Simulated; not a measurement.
# Cost against accuracy in the optics of MnF2

Aim: to see which settings the spectrum of MnF2 depends on, and what each costs.

Calculated with an electronic-structure code; DFT, PBE+U, plane-wave PAW, default files, scalar-relativistic, independent-particle optical response without local fields.

### 1. Starting point

It takes space group P4_2/mnm (No. 136, tetragonal). The conventional cell has a = 4.874 Å, b = 4.874 Å, c = 3.311 Å, α = 90.00°, β = 90.00°, γ = 90.00°. Mn has 6 F at 2.10 to 2.13 Å nearest. Nearest to F lie 3 Mn at 2.10 to 2.13 Å. Farther neighbours and most contacts between anions are not listed.

### 2. Spectrum

The spectrum is a sum over vertical transitions between filled and empty bands at the fixed density, so many empty bands are needed.

File input.yaml:

```yaml
crystal:
  lattice:
    - [4.8738, 0.0, 0.0]
    - [0.0, 4.8738, 0.0]
    - [0.0, 0.0, 3.3107]
  atoms:
    - { symbol: Mn, position: [0.5, 0.5, 0.5], spin: 4.0 }
    - { symbol: Mn, position: [0.0, 0.0, 0.0], spin: -4.0 }
    - { symbol: F, position: [0.8053, 0.1947, 0.5] }
    - { symbol: F, position: [0.6947, 0.6947, 0.0] }
    - { symbol: F, position: [0.1947, 0.8053, 0.5] }
    - { symbol: F, position: [0.3053, 0.3053, 0.0] }
magnetization:
  spin_polarized: true
kpoints:
  mp_grid: { grid: [5, 5, 7] }
scf:
  occupations: { method: gaussian, width: 0.02 }
hamiltonian:
  xc: pbe
  pseudopotentials: { kind: paw }
  hubbard: [{ species: Mn, l: d, u_eff: 3.9 }]
output:
  optics:
    e_range: [0, 20]
    de: 0.05
    sigma: 0.1
    nscf_kmesh: { grid: [6, 6, 8] }
    bands: { spectra_wanted_up_to: 20 }
```

The run is started by

```sh
$ dft run input.yaml --threads 4 --pin off --max-ram 8192MiB --backend cpu --events-out ev --progress --plain --runs-dir out
```

Numbers of over 12 decimals in the logs are rounded to 6 here.

Log:

```text
[...]
Crystal: 6 atoms, lattice volume = 78.642 Å³
Basis set: ecut = 420 eV, 1519 PW (Γ)
Bands: 40, of which v1, the nominal top of the filled ones, is band 29 counted from 1 (28 counted from 0)
[...]
Space group: Cmmm (ITA 65), of the structure as read, at distance tolerance 4.3e-5 Å
[...]
k-points: 36 of 175
[...]
preconditioner: auto → Resta (q_TF=auto, 2.593 Å⁻¹)  ε∞=4.0  [insulator: Δε(μ)=2.107 eV  Ē_g=15.574 eV  σ=0.020 eV  W_gap=1.00  n_scr=22 (ndim 8)  ℏωp=27.1 eV  f_vac=0.033  D(μ)=0.00/eV (n_scr^D=0)  ε∞_Penn≈4.0]
[...]
SCF 1 converged in 15 iterations: F = -11033.110456 eV  dr2 = 9.47e-12
[...]
SCF converged after 15 iterations
Magnetization: 0.0000 μB (29.0000 up, 29.0000 down)
[...]
Free energy (F): -11033.110456 eV
[...]
Fermi energy:    7.122795 eV
[...]
(head of the table of spectra)
# eps_inf(xx yy zz) = 2.448386 2.448386 2.537032
# eps_inf_bands = all
# eps_inf_summed_bands(xx yy zz) = 2.318986 2.318986 2.409361
# eps_inf_completed(xx yy zz) = 2.448386 2.448386 2.537032
# k_sum = mesh_cells
# eps2_relative_error = 0.0012
# eps_inf_relative_error = 0.0040
# f_sum_n_eff(xx yy zz) = 23.427616 23.427616 23.742352 of n_electrons = 58.000000
# f_sum_n_eff_momentum_only(xx yy zz) = 15.591663 15.591663 15.970960
# n_bands = 67
# n_bands_set_by = photon_energy
# valid_up_to_ev = 31.186083
# evaluated_top_ev = 114.450000
# all_electron_strengths = true
# band_completion = completed
# lanczos_steps = 8
# wanted_up_to_ev = 20.000000
# change_inside_cells = 0.0005 (estimated)
```

Elapsed: 96 s, on 4 threads of Arm Neoverse V1, shared host; peak memory 2.7 GiB; 6.2 min of CPU time.

This step gave:

- absolute magnetization: 9.745 μB
- site moments: 4.224, -4.224, -0.02166, 0.02166, -0.02166, 0.02166 μB
- electronic dielectric constant ε∞, mean over x, y and z (by symmetry where fewer were run): 2.478
- absorption onset, first axis (α over 10⁴ cm⁻¹, or the direct gap if that lies higher): 4.550 eV
- main peak of Im epsilon, first axis: 8.735 eV
- least direct gap on the mesh: 3.658 eV
- bands summed: 67
- spectra valid up to: 31.19 eV
- program's estimate of the k-sum error in Im epsilon: 0.12 %
- electrons in the f-sum: 23.43

The Im ε has structure finer than the step of the table below, so its rows give means over 0.5 eV, whole bins alone (the curve runs from 0 to 20 eV). Peaks (eV: height): E ∥ x or y 6.90: 1.54, 7.45: 1.60, 8.75: 2.30, 10.55: 1.94, 16.00: 1.47; E ∥ z 7.70: 1.72, 8.80: 2.74, 9.60: 2.63, 10.30: 2.91, 14.85: 1.84.

Table of Im ε by photon energy; means over each step:

```tsv
photon energy (eV)	E ∥ x or y	E ∥ z
3.0	0	0
3.5	2.0e-4	6.4e-4
4.0	0.0102	0.0243
4.5	0.0654	0.0809
5.0	0.106	0.152
5.5	0.123	0.214
6.0	0.578	0.400
6.5	0.895	0.798
7.0	1.37	1.06
7.5	1.50	1.35
8.0	0.969	1.47
8.5	1.54	1.80
9.0	1.77	2.39
9.5	1.59	2.54
10.0	1.67	2.39
10.5	1.88	2.36
11.0	1.63	1.47
11.5	1.37	1.55
12.0	1.17	1.10
12.5	1.24	1.16
13.0	1.30	1.35
13.5	1.21	1.27
14.0	1.20	1.26
14.5	1.23	1.50
15.0	1.30	1.64
15.5	1.35	1.34
16.0	1.45	1.23
16.5	1.35	1.33
17.0	1.28	1.20
17.5	1.28	1.26
18.0	1.37	1.23
18.5	1.26	1.09
19.0	1.22	1.10
19.5	1.11	0.945
```

### 3. Norm-conserving files

Against step 2, at the same geometry, the potentials and the cutoff change.

Another family of potentials for the same physics.

This step: DFT, PBE+U, plane waves, norm-conserving files, scalar-relativistic, independent-particle optical response without local fields.

Edit input.yaml of step 2 so:

```diff
@@ -20,3 +20,3 @@
   xc: pbe
-  pseudopotentials: { kind: paw }
+  pseudopotentials: { kind: nc }
   hubbard: [{ species: Mn, l: d, u_eff: 3.9 }]
```

The cutoff isn't typed and follows the default for these files.

Log:

```text
[...]
Crystal: 6 atoms, lattice volume = 78.642 Å³
Basis set: ecut = 1320 eV, 8627 PW (Γ)
Bands: 40, of which v1, the nominal top of the filled ones, is band 29 counted from 1 (28 counted from 0)
[...]
k-points: 36 of 175
[...]
SCF 1 converged in 12 iterations: F = -8860.605962 eV  dr2 = 1.01e-8
[...]
SCF converged after 12 iterations
[...]
Magnetization: 0.0000 μB (29.0000 up, 29.0000 down)
[...]
Free energy (F): -8860.605962 eV
[...]
Fermi energy:    7.097961 eV
[...]
(head of the table of spectra)
# eps_inf(xx yy zz) = 2.439525 2.439525 2.527090
# eps_inf_bands = all
# eps_inf_summed_bands(xx yy zz) = 2.316046 2.316046 2.405114
# eps_inf_completed(xx yy zz) = 2.439525 2.439525 2.527090
# k_sum = mesh_cells
# eps2_relative_error = 0.0013
# eps_inf_relative_error = 0.0041
# f_sum_n_eff(xx yy zz) = 23.985128 23.985128 24.257015 of n_electrons = 58.000000
# f_sum_n_eff_momentum_only(xx yy zz) = 33.711474 33.711474 34.031339
# n_bands = 68
# n_bands_set_by = photon_energy
# valid_up_to_ev = 32.275721
# evaluated_top_ev = 114.800000
# band_completion = completed
# lanczos_steps = 14
# wanted_up_to_ev = 20.000000
# change_inside_cells = 0.0005 (estimated)
```

Wall time 5.5 min (4 threads); peak memory 5 GiB.

Read-outs, printed or worked out from the files:

* absolute magnetization: 9.742 μB
* site moments: 4.229, -4.229, -0.02223, 0.02223, -0.02223, 0.02223 μB
* electronic dielectric constant ε∞, mean over x, y and z (by symmetry where fewer were run): 2.469
* absorption onset, first axis (α over 10⁴ cm⁻¹, or the direct gap if that lies higher): 4.591 eV
* main peak of Im epsilon, first axis: 8.674 eV
* least direct gap on the mesh: 3.698 eV
* bands summed: 68
* spectra valid up to: 32.28 eV
* program's estimate of the k-sum error in Im epsilon: 0.13 %
* electrons in the f-sum: 23.99

The Im ε, E ∥ x or y has structure finer than the step of the table below, so its rows give means over 0.5 eV, whole bins alone (the curve runs from 0 to 20 eV). Peaks (eV: height): base run 6.90: 1.54, 7.45: 1.60, 8.75: 2.30, 10.55: 1.94, 16.00: 1.47; norm-conserving files 6.90: 1.53, 7.45: 1.59, 8.65: 2.18, 10.45: 1.89, 16.05: 1.49.

The runs together, line E ∥ x or y. The Im ε, E ∥ x or y by photon energy; means over each step:

```tsv
photon energy (eV)	base run	norm-conserving files
3.5	2.0e-4	1.0e-4
4.0	0.0102	0.00782
4.5	0.0654	0.0598
5.0	0.106	0.103
5.5	0.123	0.120
6.0	0.578	0.582
6.5	0.895	0.896
7.0	1.37	1.35
7.5	1.50	1.50
8.0	0.969	0.972
8.5	1.54	1.60
9.0	1.77	1.70
9.5	1.59	1.58
10.0	1.67	1.66
10.5	1.88	1.84
11.0	1.63	1.57
11.5	1.37	1.36
12.0	1.17	1.14
12.5	1.24	1.21
13.0	1.30	1.28
13.5	1.21	1.22
14.0	1.20	1.18
14.5	1.23	1.21
15.0	1.30	1.30
15.5	1.35	1.35
16.0	1.45	1.44
16.5	1.35	1.40
17.0	1.28	1.29
17.5	1.28	1.28
18.0	1.37	1.35
18.5	1.26	1.29
19.0	1.22	1.21
19.5	1.11	1.11
```

ε∞ goes from 2.48 to 2.47, the least direct gap goes from 3.66 to 3.70 eV, the onset goes from 4.55 to 4.59 eV and the main peak goes from 8.74 to 8.67 eV, at 3.5 times the base run's time.

### 4. Results

| Item | Value |
| --- | --- |
| electronic dielectric constant ε∞, mean over x, y and z (by symmetry where fewer were run) (independent particles) | 2.48 |
| absorption onset, first axis (α over 10⁴ cm⁻¹, or the direct gap if that lies higher) | 4.55 eV |
| main peak of Im epsilon, first axis | 8.74 eV |

ε∞ changes by under 1 % in “norm-conserving files”. The absorption coefficient passes 10⁴ cm⁻¹ only at 4.55 eV, 0.89 eV above the least direct gap: the lowest transitions are weak or forbidden for this polarisation, or few states take part. Excitons and phonon-assisted transitions are missing, and so are local fields. In the base run ε includes the program's bounded estimate of what the bands above those summed add. The magnetic state comes from one start and need not be the lowest. Besides steps told in other documents, this task had 1 step that ran out of time; those not told in a step above aren't shown.

[Logs are printed without paths, hosts, clocks, repeated set-up lines and the standing remarks that a program may print on its own settings, such as how far it seeks lower states.]

[Hosts, paths, dates, database ids (printed as entryN), source tags and the programs' standing remarks are cut or masked in the printed files.]
